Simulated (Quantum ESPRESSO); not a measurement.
# BiClO (P4/nmm): phonons by level of theory, part 5 of 6

Wanted: the same phonon run on BiClO (P4/nmm) at several levels.

Quantum ESPRESSO 7.5; DFT LDA, scalar-relativistic, plane waves, PseudoDojo norm-conserving pseudopotentials.

So far, highest mode moved by the LO-TO term (cm⁻¹): step 7 (the LO-TO splitting (1 0 0)) 447; step 8 (q direction 0×0×1) 530; step 9 (q direction 1×1×1) 507; step 16 (PBE PseudoDojo norm-conserving, cell volume +16.5 %, q …) 510.

### Step 17. Relaxation, PBEsol, PseudoDojo NC

The potential files change with the level, under the same file names as before.

This step: DFT PBEsol, scalar-relativistic, plane waves, PseudoDojo norm-conserving pseudopotentials (Quantum ESPRESSO 7.5).

Contents of relax.in:

```
&CONTROL
  calculation   = 'vc-relax'
  prefix        = 'x'
  outdir        = './tmp'
  pseudo_dir    = './pseudo'
  tprnfor       = .true.
  tstress       = .true.
  forc_conv_thr = 2.0d-05
  etot_conv_thr = 1.0d-07
  nstep         = 40
/
&SYSTEM
  ibrav       = 0
  nat         = 6
  ntyp        = 3
  ecutwfc     = 101
  occupations = 'fixed'
  nbnd        = 30
/
&ELECTRONS
  conv_thr         = 1.0d-11
  mixing_beta      = 0.7
  electron_maxstep = 100
/
&IONS
/
&CELL
  press_conv_thr = 0.2
/
ATOMIC_SPECIES
 Bi    208.9804  Bi.upf
 Cl     35.4500  Cl.upf
 O      15.9990  O.upf
CELL_PARAMETERS angstrom
     3.854289114    0.000000000    0.000000000
     0.000000000    3.854289114    0.000000000
     0.000000000    0.000000000    7.173950413
ATOMIC_POSITIONS crystal
 Bi     0.500000000   0.000000000   0.324963309
 Bi     0.000000000   0.500000000   0.675036691
 Cl     0.000000000   0.500000000   0.144474691
 Cl     0.500000000   0.000000000   0.855525309
 O      0.000000000   0.000000000   0.500000000
 O      0.500000000   0.500000000   0.500000000
K_POINTS automatic
 4 4 2 0 0 0
```

Started as:

```
$ OMP_NUM_THREADS=1 mpirun -n 8 pw.x -nk 8 -in relax.in > relax.out
```

The log of the run:

```text
[banners, grids, parts of the stress and lines that vanish by symmetry left out]
[banner, memory and clock lines left out]
Program PWSCF v.7.5

[...]
kinetic-energy cutoff     =     101.0000  Ry
     charge density cutoff     =     404.0000  Ry
     scf convergence threshold =      1.0E-11
[...]
energy convergence thresh.=      1.0E-07
     force convergence thresh. =      2.0E-05
     press convergence thresh. =      2.0E-01
     Exchange-correlation= PBESOL
                           (   1   4  10   8   0   0   0)
[...]
16 Sym. Ops., with inversion, found ( 8 have fractional translation)
[...]
number of k points=    12
[...]
End of self-consistent calculation
[...]
highest occupied, lowest unoccupied level (ev):     8.4952   11.1403
!    total energy              =    -459.32642664 Ry
[...]
convergence has been achieved in  15 iterations
[...]
16 Sym. Ops., with inversion, found ( 8 have fractional translation)
[...]
number of k points=    12
[...]
End of self-consistent calculation
[...]
highest occupied, lowest unoccupied level (ev):     7.8118   10.4042
!    total energy              =    -459.32904245 Ry
[...]
convergence has been achieved in  19 iterations
[...]
atom    1 type  1   force =     0.00000000    0.00000000    0.00000187
     atom    2 type  1   force =     0.00000000    0.00000000   -0.00000187
     atom    3 type  2   force =     0.00000000    0.00000000   -0.00000238
     atom    4 type  2   force =     0.00000000    0.00000000    0.00000238
     atom    5 type  3   force =     0.00000000    0.00000000    0.00000000
     atom    6 type  3   force =     0.00000000    0.00000000    0.00000000
     Total force =     0.000004     Total SCF correction =     0.000001
[...]
total   stress  (Ry/bohr**3)                   (kbar)     P=        0.00
[...]
XML data file, charge density, pseudopotentials, collected wavefunctions
```

It took 4 min on 8 MPI ranks of Arm Neoverse V2, shared host.

The steps of the relaxation:

```
step  energy less that of the first step (eV)  largest force (eV/Å)  pressure (GPa)  volume (Å³)
   1                                   0.0000                0.2233            3.19       106.57
   2                                  -0.0246                0.0600            1.20       108.32
   3                                  -0.0296                0.1433            0.18       109.42
   4                                  -0.0308                0.1133           -0.04       109.81
   5                                  -0.0317                0.0619           -0.10       110.05
   6                                  -0.0326                0.0594           -0.08       110.31
   7                                  -0.0331                0.0581           -0.03       110.44
   8                                  -0.0339                0.0757            0.03       110.60
   9                                  -0.0348                0.0741            0.08       110.82
  10                                  -0.0355                0.0347            0.08       111.11
  11                                  -0.0355                0.0114            0.03       111.17
  12                                  -0.0355                0.0043            0.00       111.18
  13                                  -0.0356                0.0037           -0.01       111.17
  14                                  -0.0356                0.0030           -0.01       111.16
  15                                  -0.0356                0.0022            0.00       111.15
  16                                  -0.0356                0.0008            0.00       111.16
  17                                  -0.0356                0.0001            0.00       111.16
  18                                  -0.0356                0.0001            0.00       111.16
```

```
conventional cell, symmetrised  before  after  change
                         a (Å)   3.854  3.885  +0.8 %
                         b (Å)   3.854  3.885  +0.8 %
                         c (Å)   7.174  7.367  +2.7 %
              volume (Å³/atom)   17.76  18.53  +4.3 %
```

The atoms that moved most (Å, as changes of fractional coordinates times the final cell):

```
atom     dx     dy      dz  length
 Cl4  0.000  0.000  -0.035   0.035
 Cl3  0.000  0.000   0.035   0.035
 Bi1  0.000  0.000   0.024   0.024
 Bi2  0.000  0.000  -0.024   0.024
```

This step gave:

| Quantity | Value |
| --- | --- |
| volume per atom | 18.53 Å³ |
| pressure | 3.33e-4 GPa |
| gap on the k-mesh | 2.592 eV |

The volume changes by +4.3 % from the cell with which this run began.

### Step 18. Self-consistent run for the response, PBEsol, PseudoDojo NC

Contents of scf.in:

```
&CONTROL
  calculation = 'scf'
  prefix      = 'x'
  outdir      = './tmp'
  pseudo_dir  = './pseudo'
  tprnfor     = .true.
  tstress     = .true.
/
&SYSTEM
  ibrav       = 0
  nat         = 6
  ntyp        = 3
  ecutwfc     = 84.0
  occupations = 'fixed'
  nbnd        = 30
/
&ELECTRONS
  conv_thr         = 1.0d-12
  mixing_beta      = 0.7
  electron_maxstep = 100
/
ATOMIC_SPECIES
 Bi    208.9804  Bi.upf
 Cl     35.4500  Cl.upf
 O      15.9990  O.upf
CELL_PARAMETERS angstrom
     3.884582345    0.000000000    0.000000000
     0.000000000    3.884582345    0.000000000
     0.000000000    0.000000000    7.366733048
ATOMIC_POSITIONS crystal
 Bi     0.500000000   0.000000000   0.328187257
 Bi     0.000000000   0.500000000   0.671812743
 Cl     0.000000000   0.500000000   0.149161324
 Cl     0.500000000   0.000000000   0.850838676
 O      0.000000000   0.000000000   0.500000000
 O      0.500000000   0.500000000   0.500000000
K_POINTS automatic
 4 4 2 0 0 0
```

Started as:

```
$ OMP_NUM_THREADS=1 mpirun -n 8 pw.x -nk 8 -in scf.in > scf.out
```

The log of the run:

```text
[banners, grids, parts of the stress and lines that vanish by symmetry left out]
[banner, memory and clock lines left out]
Program PWSCF v.7.5

[...]
kinetic-energy cutoff     =      84.0000  Ry
     charge density cutoff     =     336.0000  Ry
     scf convergence threshold =      1.0E-12
[...]
Exchange-correlation= PBESOL
                           (   1   4  10   8   0   0   0)
[...]
16 Sym. Ops., with inversion, found ( 8 have fractional translation)
[...]
number of k points=    12
[...]
End of self-consistent calculation
[...]
highest occupied, lowest unoccupied level (ev):     7.8118   10.4042
!    total energy              =    -459.32900065 Ry
[...]
convergence has been achieved in  16 iterations
[...]
atom    1 type  1   force =     0.00000000    0.00000000    0.00000202
     atom    2 type  1   force =     0.00000000    0.00000000   -0.00000202
     atom    3 type  2   force =     0.00000000    0.00000000   -0.00000227
     atom    4 type  2   force =     0.00000000    0.00000000    0.00000227
     atom    5 type  3   force =     0.00000000    0.00000000    0.00000000
     atom    6 type  3   force =     0.00000000    0.00000000    0.00000000
     Total force =     0.000004     Total SCF correction =     0.000002
[...]
total   stress  (Ry/bohr**3)                   (kbar)     P=       -0.13
[...]
XML data file, charge density, pseudopotentials, collected wavefunctions
```

Wall time 17 s (8 MPI ranks).

Read from the output:

| Quantity | Value |
| --- | --- |
| pressure | -0.01233 GPa |

### Step 19. Zone-centre response, PBEsol, PseudoDojo NC

It starts from a fresh copy of the ground state of step 18.

Contents of ph.in:

```
phonons
&INPUTPH
  prefix = 'x'
  outdir = './tmp'
  fildyn = 'g.dyn'
  tr2_ph = 1.0d-18
  epsil  = .true.
/
0.000000000000 0.000000000000 0.000000000000
```

Started as:

```
$ OMP_NUM_THREADS=1 mpirun -n 8 ph.x -nk 8 -in ph.in > ph.out
```

The log of the run:

```text
[banners, grids, parts of the stress and lines that vanish by symmetry left out]
[banner, memory and clock lines left out]
Program PHONON v.7.5

[...]
Exchange-correlation= PBESOL
                           (   1   4  10   8   0   0   0)
[...]
kinetic-energy cut-off    =      84.0000  Ry
     charge density cut-off    =     336.0000  Ry
     convergence threshold     =      1.0E-18
[...]
Exchange-correlation= PBESOL
                           (   1   4  10   8   0   0   0)
[...]
q = (   0.0000000   0.0000000   0.0000000 )
     17 Sym.Ops. (with q -> -q+G )
     G cutoff =  458.6337  (  77961 G-vectors)     FFT grid: ( 48, 48, 81)
     number of k points=    12
[...]
Mode symmetry, D_4h(4/mmm) point group:
[...]
Dielectric constant
[...]
End of electric fields calculation
          Dielectric constant in cartesian axis
          (       6.843590388       0.000000000       0.000000000 )
[...]
freq (   12) =       5.730598 [THz] =     191.152175 [cm-1]
     freq (   13) =       8.908021 [THz] =     297.139596 [cm-1]
     freq (   14) =       8.908021 [THz] =     297.139596 [cm-1]
     freq (   15) =      11.744100 [THz] =     391.740994 [cm-1]
     freq (   16) =      13.363528 [THz] =     445.759321 [cm-1]
     freq (   17) =      13.363528 [THz] =     445.759321 [cm-1]
     freq (   18) =      14.078312 [THz] =     469.601951 [cm-1]
[...]
Mode symmetry, D_4h(4/mmm) point group:
     freq (   1-   1) =         -8.6  [cm-1]   --> A_2u X_4' M_4'  I
     freq (   2-   3) =          1.6  [cm-1]   --> E_u  X_5' M_5'  I
     freq (   4-   5) =         72.1  [cm-1]   --> E_g  X_5  M_5   R
     freq (   6-   7) =         90.6  [cm-1]   --> E_u  X_5' M_5'  I
     freq (   8-   8) =        128.2  [cm-1]   --> A_2u X_4' M_4'  I
     freq (   9-  10) =        141.7  [cm-1]   --> E_g  X_5  M_5   R
     freq (  11-  11) =        141.8  [cm-1]   --> A_1g X_1  M_1   R
     freq (  12-  12) =        191.2  [cm-1]   --> A_1g X_1  M_1   R
     freq (  13-  14) =        297.1  [cm-1]   --> E_u  X_5' M_5'  I
     freq (  15-  15) =        391.7  [cm-1]   --> B_1g X_2  M_2   R
     freq (  16-  17) =        445.8  [cm-1]   --> E_g  X_5  M_5   R
     freq (  18-  18) =        469.6  [cm-1]   --> A_2u X_4' M_4'  I
```

Elapsed: 12 min, on 8 MPI ranks.

This step gave:

| Item | Value |
| --- | --- |
| miss of the charge sum rule | 0.09488 e |
| largest acoustic frequency at the zone centre before the sum rule | -8.63 cm⁻¹ |
| highest optical zone-centre mode (no LO-TO term) | 469.6 cm⁻¹ |
| lowest optical zone-centre mode | 72.07 cm⁻¹ |
| mean high-frequency dielectric constant | 6.361 |
| largest Born charge in size (third of the trace) | 4.770 e |

Born charge (rows field, columns displacement), before the sum rule (e), principal values of the symmetric part by kind of site:

```
atom  atoms with these values    low  middle   high   mean
 Bi1                        2   3.52    5.40   5.40   4.77
 Cl3                        2  -2.12   -2.12  -1.46  -1.90
  O5                        2  -3.32   -3.32  -2.10  -2.91
```

In full for O5:

```
-3.32  0.00  0.00
 0.00 -3.32  0.00
 0.00  0.00 -2.10
```

The acoustic modes at Γ come out as far as 8.6 cm⁻¹ from zero, where they should vanish, a small numerical error; the Born charges miss their sum rule by 0.095 e, too much: mesh or cutoff is short for the field response.

### Step 20. Zone-centre analysis, PBEsol, PseudoDojo NC

Contents of dynmat.in:

```
&INPUT
  fildyn = 'g.dyn'
  asr    = 'crystal'
  fileig = 'dynmat.eig'
  lperm  = .true.
/
```

Started as:

```
$ dynmat.x -in dynmat.in > dynmat.out
```

The log of the run:

```text
[banners, grids, parts of the stress and lines that vanish by symmetry left out]
[banner, memory and clock lines left out]
Program DYNMAT v.7.5

     Reading Dynamical Matrix from file g.dyn
     ...Force constants read
     ...epsilon and Z* read
     Acoustic Sum Rule: || Z*(ASR) - Z*(orig)|| =    5.518900E-02
     Acoustic Sum Rule: ||dyn(ASR) - dyn(orig)||=    1.091031E-03
     A direction for q was not specified:TO-LO splitting will be absent

     Polarizability (A^3 units)
     multiply by 0.358797 for Clausius-Mossotti correction
        51.693209    0.000000    0.000000
         0.000000   51.693209    0.000000
[...]
IR activities are in (D/A)^2/amu units

# mode   [cm-1]    [THz]      IR
    1     -0.00   -0.0000    0.0000
    2     -0.00   -0.0000    0.0000
[...]
17    445.76   13.3635    0.0000
   18    470.18   14.0955   12.4491

Electronic dielectric permittivity tensor (relative, adimensional)
[...]
... with zone-center polar mode contributions
[...]
0.000000   50.237313    0.000000
        -0.000000    0.000000   13.001506

  6) =       2.716563 [THz] =      90.614786 [cm-1]
[end of the log left out, with the tail of the file of modes that dynmat.x writes under the same name]
```

The job ended after 0.47 s (1 thread).

Read from the output:

```yaml
highest_optical_zone_centre_mode_no_lo_to_term: 470.2 cm⁻¹
mean_static_dielectric_constant: 37.83
```

Unit eigenvectors of the mass-weighted matrix after the sum rule; no LO-TO term. Modes at Γ, with each element's share of the kinetic energy:

```
mode  frequency (cm⁻¹)  Bi %  Cl %  O %
   1               0.0    80    14    6
   2               0.0    80    14    6
   3               0.0    80    14    6
   4              72.1   100     0    0
   5              72.1   100     0    0
   6              90.6    17    81    2
   7              90.6    17    81    2
   8             128.2    15    84    0
   9             141.7     0   100    0
  10             141.7     0   100    0
  11             141.8    71    29    0
  12             191.2    29    71    0
  13             297.1     3     5   92
  14             297.1     3     5   92
  15             391.7     0     0  100
  16             445.8     0     0  100
  17             445.8     0     0  100
  18             470.2     4     2   94
```

With PBEsol and PseudoDojo NC the highest optical mode lies at 470 cm⁻¹, -1.4 % from the first level, in a cell 4.3 % larger.

### Step 21. Check by a frozen phonon, PBEsol, PseudoDojo NC

The atoms are moved along one mode, by 0.015 Å at most in any Cartesian component, and the restoring forces give its frequency without the response code: a check of the response kernel of this functional.

Contents of frozen.in:

```
&CONTROL
  calculation = 'scf'
  prefix      = 'x'
  outdir      = './tmp'
  pseudo_dir  = './pseudo'
  tprnfor     = .true.
/
&SYSTEM
  ibrav       = 0
  nat         = 6
  ntyp        = 3
  ecutwfc     = 84.0
  occupations = 'fixed'
  nbnd        = 30
/
&ELECTRONS
  conv_thr         = 1.0d-11
  mixing_beta      = 0.7
  electron_maxstep = 100
/
ATOMIC_SPECIES
 Bi    208.9804  Bi.upf
 Cl     35.4500  Cl.upf
 O      15.9990  O.upf
CELL_PARAMETERS angstrom
     3.884582345    0.000000000    0.000000000
     0.000000000    3.884582345    0.000000000
     0.000000000    0.000000000    7.366733048
ATOMIC_POSITIONS crystal
 Bi     0.500000000   0.000000000   0.328066819
 Bi     0.000000000   0.500000000   0.671692304
 Cl     0.000000000   0.500000000   0.148952509
 Cl     0.500000000   0.000000000   0.850629861
 O      0.000000000   0.000000000   0.502036181
 O      0.500000000   0.500000000   0.502036181
K_POINTS automatic
 4 4 2 0 0 0
```

Started as:

```
$ OMP_NUM_THREADS=1 mpirun -n 8 pw.x -nk 8 -in frozen.in > frozen.out
```

The log of the run:

```text
[banners, grids, parts of the stress and lines that vanish by symmetry left out]
[banner, memory and clock lines left out]
Program PWSCF v.7.5

[...]
kinetic-energy cutoff     =      84.0000  Ry
     charge density cutoff     =     336.0000  Ry
     scf convergence threshold =      1.0E-11
[...]
Exchange-correlation= PBESOL
                           (   1   4  10   8   0   0   0)
[...]
8 Sym. Ops. (no inversion) found ( 4 have fractional translation)
[...]
number of k points=    12
[...]
End of self-consistent calculation
[...]
highest occupied, lowest unoccupied level (ev):     7.8552   10.4046
!    total energy              =    -459.32877119 Ry
[...]
convergence has been achieved in  17 iterations
[...]
atom    1 type  1   force =     0.00000000    0.00000000    0.00578387
     atom    2 type  1   force =     0.00000000    0.00000000    0.00593878
     atom    3 type  2   force =     0.00000000    0.00000000    0.00169957
     atom    4 type  2   force =     0.00000000    0.00000000    0.00174563
     atom    5 type  3   force =     0.00000000    0.00000000   -0.00758393
     atom    6 type  3   force =     0.00000000    0.00000000   -0.00758393
     Total force =     0.013773     Total SCF correction =     0.000007

     XML data file, charge density, pseudopotentials, collected wavefunctions
```

It took 16 s on 8 MPI ranks.

This step gave:

```
gap on the k-mesh              : 2.549 eV
frequency from the forces      : 470.1 cm⁻¹
frequency from linear response : 470.2 cm⁻¹
```

The forces give 470.1 cm⁻¹ against 470.2 cm⁻¹ from linear response after the sum rule and 469.6 cm⁻¹ before it.

[end of part 5 of 6]

[Host names and launcher messages were left out of these logs when they were recorded.]

[Logs are printed without paths, hosts, clocks, repeated set-up lines and the standing remarks that a program may print on its own settings, such as how far it seeks lower states.]

[Hosts, paths, dates, database ids (printed as entryN), source tags and the programs' standing remarks are cut or masked in the printed files.]
